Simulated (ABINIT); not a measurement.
## LiH2N (P-42_1m): changed settings of a GW run in ABINIT

What do changed inputs do to GW on LiH2N (P-42_1m)?

Calculated with ABINIT 10.8.3; LDA and many-body steps on it, plane waves.

### 1. Set-up

The structure is tetragonal, space group P-42_1m (No. 113). Conventional cell: a = 3.550 Å, b = 3.550 Å, c = 4.748 Å, α = 90.00°, β = 90.00°, γ = 90.00°. Li has 4 N at 2.06 Å nearest. H has 1 N at 1.02 Å nearest. Nearest to N lie 2 H at 1.02 Å and 4 Li at 2.06 Å. Farther neighbours and most contacts between anions are not listed.

The cell and positions are those that the Materials Project relaxed with its own functionals (PBE, PBE+U or r2SCAN), kept fixed.

### 2. Screening, 2×2×2 mesh, 30 bands, screening to 87.1 eV

This step: ABINIT 10.8.3; RPA screening on LDA, plane waves, norm-conserving pseudopotentials.

The RPA dielectric matrix is built and inverted for each q.

run.abi

```
acell 3*1.0 Angstrom
rprim 
  3.549629640000 0.000000000000 0.000000000000
  0.000000000000 3.549629640000 0.000000000000
  0.000000000000 0.000000000000 4.747717750000
ntypat 3
znucl 3 1 7
natom 8
typat 1 1 2 2 2 2 3 3
xred 
  0.500000000000 0.500000000000 0.000000000000
  0.000000000000 0.000000000000 0.000000000000
  0.155680380000 0.655680380000 0.640877360000
  0.344319620000 0.155680380000 0.359122640000
  0.844319620000 0.344319620000 0.640877360000
  0.655680380000 0.844319620000 0.359122640000
  0.000000000000 0.500000000000 0.780522380000
  0.500000000000 0.000000000000 0.219477620000
pp_dirpath "pseudos"
pseudos "Li.upf, H.upf, N.upf"
ecut 36
ngkpt 2 2 2
nshiftk 1
shiftk 0 0 0
kptopt 1
chksymbreak 0
istwfk *1
occopt 1
irdwfk 1
optdriver 3
nband 30
ecuteps 3.2
inclvkb 2
awtr 1
symchi 1
indata_prefix "in"
outdata_prefix "out"
tmpdata_prefix "tmp"
```

Started as:

```bash
OMP_NUM_THREADS=1 mpirun -n 4 abinit run.abi > log
```

The log of the run:

```text
.Version 10.8.3 of ABINIT. v10.8.2 released Aug 2026.

 Symmetries : space group P-4 2_1 m (#113); Bravais tP (primitive tetrag.)
[... echo of the input left out ...]
== DATASET  1 ==================================================================
-   mpi_nproc: 4, omp_nthreads: 1 (-1 if OMP is not activated)

--- !DatasetInfo
iteration_state: {dtset: 1, }
dimensions: {natom: 8, nkpt: 6, mband: 30, nsppol: 1, nspinor: 1, nspden: 1, mpw: 4184, }
cutoff_energies: {ecut:  36.0, pawecutdg:  -1.0, }
electrons: {nelect:   2.00000000E+01, charge:   0.00000000E+00, occopt:   1.00000000E+00, tsmear:   1.00000000E-02, }

 SCREENING: Calculation of the susceptibility and dielectric matrices

 Based on a program developped by R.W. Godby, V. Olevano, G. Onida, and L. Reining.
 Incorporated in ABINIT by V. Olevano, G.-M. Rignanese, and M. Torrent.
.Using double precision arithmetic ; gwpc =  8

[... cell and pseudopotentials left out ...]
--------------------------------------------------------------------------------

 ==== K-mesh for the wavefunctions ====
 Number of points in the irreducible wedge :     6
[... list of points left out ...]
 Together with  8 symmetry operations and time-reversal symmetry
 yields     8 points in the full Brillouin Zone.

 ==== Q-mesh for the screening function ====
 Number of points in the irreducible wedge :     6
[... list of points left out ...]
 Together with  8 symmetry operations and time-reversal symmetry
 yields     8 points in the full Brillouin Zone.

 setmesh: FFT mesh size selected  =    24x   24x   32
          total number of points  =        18432

 vcoul_init : cutoff-mode = AUXILIARY_FUNCTION
 q-points for optical limit:   1
     1)      0.000010    0.000020    0.000030

- screening: taking advantage of time-reversal symmetry
- Maximum band index for partially occupied states nbvw = 10
- Remaining bands to be divided among processors   nbcw = 20
- Number of bands treated by each node ~5

 Number of electrons calculated from density =   20.0000; Expected =   20.0000
 average of density, n =  0.049543
 r_s =    1.6891
 omega_plasma =   21.4707 [eV]

 calculating chi0 at frequencies [eV] :
  1    0.000000E+00    0.000000E+00
  2    0.000000E+00    2.147073E+01

--------------------------------------------------------------------------------
  q-point number  1        q = ( 0.000000, 0.000000, 0.000000) [r.l.u.]
--------------------------------------------------------------------------------
[... chi0 elements left out ...]
 For q-point:  0.000010 0.000020 0.000030
  dielectric constant =   3.1215
  dielectric constant without local fields =   3.4288

  Average fulfillment of the sum rule on Im[epsilon] for q-point    1 :     32.40  [%]
[... wings left out ...]
  q-point number  2        q = ( 0.500000, 0.000000, 0.000000) [r.l.u.]
--------------------------------------------------------------------------------
[... chi0 elements left out ...]
  Average fulfillment of the sum rule on Im[epsilon] for q-point    2 :     43.16  [%]

 [... 4 further q-points ...]
```

The job ended after 3.3 s (4 MPI ranks of Arm Neoverse V1, shared host; peak memory 0.45 GiB).

Numbers from this step:

| Quantity | Value |
| --- | --- |
| ε∞ with local fields, on this mesh, along the program's q direction | 3.122 |
| the same without local fields | 3.429 |
| plasma frequency | 21.47 eV |
| plane waves in the screening matrix | 123 |

Local fields lower ε∞ by 9 %. On a Γ-centred mesh this coarse the value itself is usually too large, while a short band sum pulls it down.

### 3. Base

The self-energy is evaluated for the states that the input lists, and the levels follow from it, in one-shot runs by the linearised quasiparticle equation.

This step: G0W0 on LDA, plane waves, norm-conserving pseudopotentials.

Edit run.abi of step 2 so:

```diff
@@ -29,8 +29,15 @@
 irdwfk 1
-optdriver 3
+optdriver 4
 nband 30
+gwcalctyp 0
+ecutsigx 36
+symsigma 1
+nkptgw 1
+kptgw 
+  0.0000000000 0.0000000000 0.0000000000
+bdgw 
+  9 12
 ecuteps 3.2
-inclvkb 2
-awtr 1
-symchi 1
+irdscr 1
+ppmodel 1
 indata_prefix "in"
```

The log of the run:

```text
.Version 10.8.3 of ABINIT. v10.8.2 released Aug 2026.

 Symmetries : space group P-4 2_1 m (#113); Bravais tP (primitive tetrag.)
[... echo of the input left out ...]
== DATASET  1 ==================================================================
-   mpi_nproc: 4, omp_nthreads: 1 (-1 if OMP is not activated)

--- !DatasetInfo
iteration_state: {dtset: 1, }
dimensions: {natom: 8, nkpt: 6, mband: 30, nsppol: 1, nspinor: 1, nspden: 1, mpw: 4184, }
cutoff_energies: {ecut:  36.0, pawecutdg:  -1.0, }
electrons: {nelect:   2.00000000E+01, charge:   0.00000000E+00, occopt:   1.00000000E+00, tsmear:   1.00000000E-02, }

 SIGMA: Calculation of the GW corrections

 Based on a program developped by R.W. Godby, V. Olevano, G. Onida, and L. Reining.
 Incorporated in ABINIT by V. Olevano, G.-M. Rignanese, and M. Torrent.
.Using double precision arithmetic ; gwpc =  8

[... cell and pseudopotentials left out ...]
--------------------------------------------------------------------------------

 ==== K-mesh for the wavefunctions ====
 Number of points in the irreducible wedge :     6
[... list of points left out ...]
 Together with  8 symmetry operations and time-reversal symmetry
 yields     8 points in the full Brillouin Zone.

 ==== Q-mesh for screening function ====
 Number of points in the irreducible wedge :     6
[... list of points left out ...]
 Together with  8 symmetry operations and time-reversal symmetry
 yields     8 points in the full Brillouin Zone.

 vcoul_init : cutoff-mode = AUXILIARY_FUNCTION
 q-points for optical limit:   1
     1)      0.000010    0.000020    0.000030
 setmesh: FFT mesh size selected  =    40x   40x   50
          total number of points  =        80000

 Number of electrons calculated from density =   20.0000; Expected =   20.0000
 average of density, n =  0.049543
 r_s =    1.6891
 omega_plasma =   21.4707 [eV]

 === KS Band Gaps ===
  >>>> For spin  1
   Minimum direct gap =   3.3082 [eV], located at k-point      :   0.0000  0.0000  0.0000
   Fundamental gap    =   3.3082 [eV], Top of valence bands at :   0.0000  0.0000  0.0000
                                       Bottom of conduction at :   0.0000  0.0000  0.0000
 SIGMA fundamental parameters:
 PLASMON POLE MODEL  1
 number of plane-waves for SigmaX                 4173
 number of plane-waves for SigmaC and W            123
 number of plane-waves for wavefunctions          4173
 number of bands                                    30
 number of independent spin polarizations            1
 number of spinorial components                      1
 number of k-points in IBZ                           6
 number of q-points in IBZ                           6
 number of symmetry operations                       8
 number of k-points in BZ                            8
 number of q-points in BZ                            8
 number of frequencies for dSigma/dE                 9
 frequency step for dSigma/dE [eV]                0.25
 number of omega for Sigma on real axis              0
 max omega for Sigma on real axis  [eV]           0.00
 zcut for avoiding poles [eV]                     0.10

 EPSILON^-1 parameters (SCR file):
 dimension of the eps^-1 matrix on file            123
 dimension of the eps^-1 matrix used               123
 number of plane-waves for wavefunctions          4173
 number of bands                                    30
 number of q-points in IBZ                           6
 number of frequencies                               2
 number of real frequencies                          1
 number of imag frequencies                          1

 matrix elements of self-energy operator (all in [eV])

 Perturbative Calculation

--- !SelfEnergy_ee
iteration_state: {dtset: 1, }
kpoint     : [   0.000,    0.000,    0.000, ]
spin       : 1
KS_gap     :    3.308
QP_gap     :    5.514
Delta_QP_KS:    2.206
data: !SigmaeeData |
     Band     E0 <VxcDFT>   SigX SigC(E0)      Z dSigC/dE  Sig(E)    E-E0       E
        9  -0.200 -15.878 -20.189   3.813   0.797  -0.255 -16.275  -0.397  -0.597
       10  -0.200 -15.878 -20.189   3.813   0.797  -0.255 -16.275  -0.397  -0.597
       11   3.108 -10.289  -5.393  -2.754   0.844  -0.184  -8.481   1.809   4.917
       12   4.922  -7.755  -2.832  -2.884   0.858  -0.166  -6.006   1.749   6.670

== END DATASET(S) ==============================================================
================================================================================

 -outvars: echo values of variables after computation  --------
           etotal      0.0000000000E+00
            nband          30
             nkpt           6
          spgroup         113
 [... the other variables as echoed above ...]

 Calculation completed.
```

It took 2.5 s on 4 MPI ranks; peak memory 0.12 GiB; 9.6 s of CPU time.

Numbers from this step:

- G0W0 gap on the points computed: 5.514 eV
- starting gap on the mesh: 3.308 eV
- k of the valence top: 0, 0, 0
- k of the conduction bottom: 0, 0, 0
- Z at the valence top: 0.797
- Z at the conduction bottom: 0.844
- least direct G0W0 gap on the computed points: 5.514 eV

The gap on the mesh goes from 3.31 eV to 5.51 eV, a correction of +2.21 eV.

### 4. Exchange cutoff

Edit run.abi of step 3 so:

```diff
@@ -32,3 +32,3 @@
 gwcalctyp 0
-ecutsigx 36
+ecutsigx 72
 symsigma 1
```

The log of the run:

```text
.Version 10.8.3 of ABINIT. v10.8.2 released Aug 2026.

 Symmetries : space group P-4 2_1 m (#113); Bravais tP (primitive tetrag.)
[... echo of the input left out ...]
== DATASET  1 ==================================================================
-   mpi_nproc: 4, omp_nthreads: 1 (-1 if OMP is not activated)

--- !DatasetInfo
iteration_state: {dtset: 1, }
dimensions: {natom: 8, nkpt: 6, mband: 30, nsppol: 1, nspinor: 1, nspden: 1, mpw: 4184, }
cutoff_energies: {ecut:  36.0, pawecutdg:  -1.0, }
electrons: {nelect:   2.00000000E+01, charge:   0.00000000E+00, occopt:   1.00000000E+00, tsmear:   1.00000000E-02, }

 SIGMA: Calculation of the GW corrections

 Based on a program developped by R.W. Godby, V. Olevano, G. Onida, and L. Reining.
 Incorporated in ABINIT by V. Olevano, G.-M. Rignanese, and M. Torrent.
.Using double precision arithmetic ; gwpc =  8

[... cell and pseudopotentials left out ...]
--------------------------------------------------------------------------------

 ==== K-mesh for the wavefunctions ====
 Number of points in the irreducible wedge :     6
[... list of points left out ...]
 Together with  8 symmetry operations and time-reversal symmetry
 yields     8 points in the full Brillouin Zone.

 ==== Q-mesh for screening function ====
 Number of points in the irreducible wedge :     6
[... list of points left out ...]
 Together with  8 symmetry operations and time-reversal symmetry
 yields     8 points in the full Brillouin Zone.

 vcoul_init : cutoff-mode = AUXILIARY_FUNCTION
 q-points for optical limit:   1
     1)      0.000010    0.000020    0.000030
 setmesh: FFT mesh size selected  =    48x   48x   64
          total number of points  =       147456

 Number of electrons calculated from density =   20.0000; Expected =   20.0000
[...]
number of k-points in IBZ                           6
 number of q-points in IBZ                           6
 number of symmetry operations                       8
 number of k-points in BZ                            8
 number of q-points in BZ                            8
 number of frequencies for dSigma/dE                 9
 frequency step for dSigma/dE [eV]                0.25
 number of omega for Sigma on real axis              0
 max omega for Sigma on real axis  [eV]           0.00
 zcut for avoiding poles [eV]                     0.10

 EPSILON^-1 parameters (SCR file):
 dimension of the eps^-1 matrix on file            123
 dimension of the eps^-1 matrix used               123
 number of plane-waves for wavefunctions          4173
 number of bands                                    30
 number of q-points in IBZ                           6
 number of frequencies                               2
 number of real frequencies                          1
 number of imag frequencies                          1

 matrix elements of self-energy operator (all in [eV])

 Perturbative Calculation

--- !SelfEnergy_ee
iteration_state: {dtset: 1, }
kpoint     : [   0.000,    0.000,    0.000, ]
spin       : 1
KS_gap     :    3.308
QP_gap     :    5.514
Delta_QP_KS:    2.206
data: !SigmaeeData |
     Band     E0 <VxcDFT>   SigX SigC(E0)      Z dSigC/dE  Sig(E)    E-E0       E
        9  -0.200 -15.878 -20.190   3.813   0.797  -0.255 -16.276  -0.398  -0.598
       10  -0.200 -15.878 -20.190   3.813   0.797  -0.255 -16.276  -0.398  -0.598
       11   3.108 -10.289  -5.393  -2.754   0.844  -0.184  -8.481   1.809   4.917
       12   4.922  -7.755  -2.832  -2.884   0.858  -0.166  -6.006   1.749   6.670

== END DATASET(S) ==============================================================
================================================================================

 -outvars: echo values of variables after computation  --------
           etotal      0.0000000000E+00
            nband          30
             nkpt           6
          spgroup         113
 [... the other variables as echoed above ...]

 Calculation completed.
```

It took 2.8 s on 4 MPI ranks; peak memory 0.16 GiB; 11 s of CPU time.

Numbers from this step:

```
G0W0 gap on the points computed              : 5.515 eV
starting gap on the mesh                     : 3.308 eV
k of the valence top                         : 0, 0, 0
k of the conduction bottom                   : 0, 0, 0
Z at the valence top                         : 0.797
Z at the conduction bottom                   : 0.844
least direct G0W0 gap on the computed points : 5.515 eV
```

### 5. No symmetry in the self-energy

Edit run.abi of step 4 so:

```diff
@@ -32,4 +32,4 @@
 gwcalctyp 0
-ecutsigx 72
-symsigma 1
+ecutsigx 36
+symsigma 0
 nkptgw 1
```

The log of the run:

```text
.Version 10.8.3 of ABINIT. v10.8.2 released Aug 2026.

 Symmetries : space group P-4 2_1 m (#113); Bravais tP (primitive tetrag.)
[... echo of the input left out ...]
== DATASET  1 ==================================================================
-   mpi_nproc: 4, omp_nthreads: 1 (-1 if OMP is not activated)

--- !DatasetInfo
iteration_state: {dtset: 1, }
dimensions: {natom: 8, nkpt: 6, mband: 30, nsppol: 1, nspinor: 1, nspden: 1, mpw: 4184, }
cutoff_energies: {ecut:  36.0, pawecutdg:  -1.0, }
[...]
10  -0.200 -15.878 -20.189   3.811   0.797  -0.255 -16.276  -0.398  -0.598
       11   3.108 -10.289  -5.393  -2.754   0.844  -0.184  -8.481   1.809   4.917
       12   4.922  -7.755  -2.832  -2.884   0.858  -0.166  -6.006   1.749   6.670

== END DATASET(S) ==============================================================
================================================================================

 -outvars: echo values of variables after computation  --------
           etotal      0.0000000000E+00
            nband          30
             nkpt           6
          spgroup         113
 [... the other variables as echoed above ...]

 Calculation completed.
```

Run time: 2.6 s. Hardware: 4 MPI ranks; peak memory 0.12 GiB; 9.9 s of CPU time.

Numbers from this step:

```
G0W0 gap on the points computed              : 5.512 eV
starting gap on the mesh                     : 3.308 eV
k of the valence top                         : 0, 0, 0
k of the conduction bottom                   : 0, 0, 0
least direct G0W0 gap on the computed points : 5.512 eV
```

Against G0W0 in ABINIT (2×2×2 mesh, 30 bands, screening to 87.1 eV, Godby-Needs plasmon pole), the gap moves by −0.002 eV.

### 6. Broadening of the poles

Edit run.abi of step 5 so:

```diff
@@ -33,3 +33,3 @@
 ecutsigx 36
-symsigma 0
+symsigma 1
 nkptgw 1
@@ -42,2 +42,3 @@
 ppmodel 1
+zcut 0.01 eV
 indata_prefix "in"
```

The log of the run:

```text
.Version 10.8.3 of ABINIT. v10.8.2 released Aug 2026.

 Symmetries : space group P-4 2_1 m (#113); Bravais tP (primitive tetrag.)
[... echo of the input left out ...]
== DATASET  1 ==================================================================
-   mpi_nproc: 4, omp_nthreads: 1 (-1 if OMP is not activated)

--- !DatasetInfo
iteration_state: {dtset: 1, }
dimensions: {natom: 8, nkpt: 6, mband: 30, nsppol: 1, nspinor: 1, nspden: 1, mpw: 4184, }
cutoff_energies: {ecut:  36.0, pawecutdg:  -1.0, }
[...]
10  -0.200 -15.878 -20.189   3.813   0.797  -0.255 -16.275  -0.397  -0.597
       11   3.108 -10.289  -5.393  -2.754   0.844  -0.184  -8.481   1.809   4.917
       12   4.922  -7.755  -2.832  -2.884   0.858  -0.166  -6.006   1.749   6.670

== END DATASET(S) ==============================================================
================================================================================

 -outvars: echo values of variables after computation  --------
           etotal      0.0000000000E+00
            nband          30
             nkpt           6
          spgroup         113
 [... the other variables as echoed above ...]

 Calculation completed.
```

Run time: 2.5 s. Hardware: 4 MPI ranks; peak memory 0.12 GiB.

This step gave:

- G0W0 gap on the points computed: 5.514 eV
- starting gap on the mesh: 3.308 eV
- k of the valence top: 0, 0, 0
- k of the conduction bottom: 0, 0, 0
- least direct G0W0 gap on the computed points: 5.514 eV

Against G0W0 in ABINIT (2×2×2 mesh, 30 bands, screening to 87.1 eV, Godby-Needs plasmon pole), the gap moves by +0.000 eV.

[end of part 1 of 2]

[Paths, hosts, dates, memory and timing lines, banners, echoed tables and standing remarks are left out of the program output.]

[Logs are printed without paths, hosts, clocks, repeated set-up lines and the standing remarks that a program may print on its own settings, such as how far it seeks lower states.]

[Runs of the session that timed out or met a known fault of the program may be left out.]

[Hosts, paths, dates, database ids (printed as entryN), source tags and the programs' standing remarks are cut or masked in the printed files.]

[G0W0 gaps are taken among the corrected bands and points alone; a level outside them can change the order at an edge.]

[Where the unnamed code stands beside ABINIT at settings called matched, ABINIT's density can come from a denser mesh and the files from another edition; pairs whose starting gaps differed by over 0.03 eV were left out, so agreement reads better than it is.]
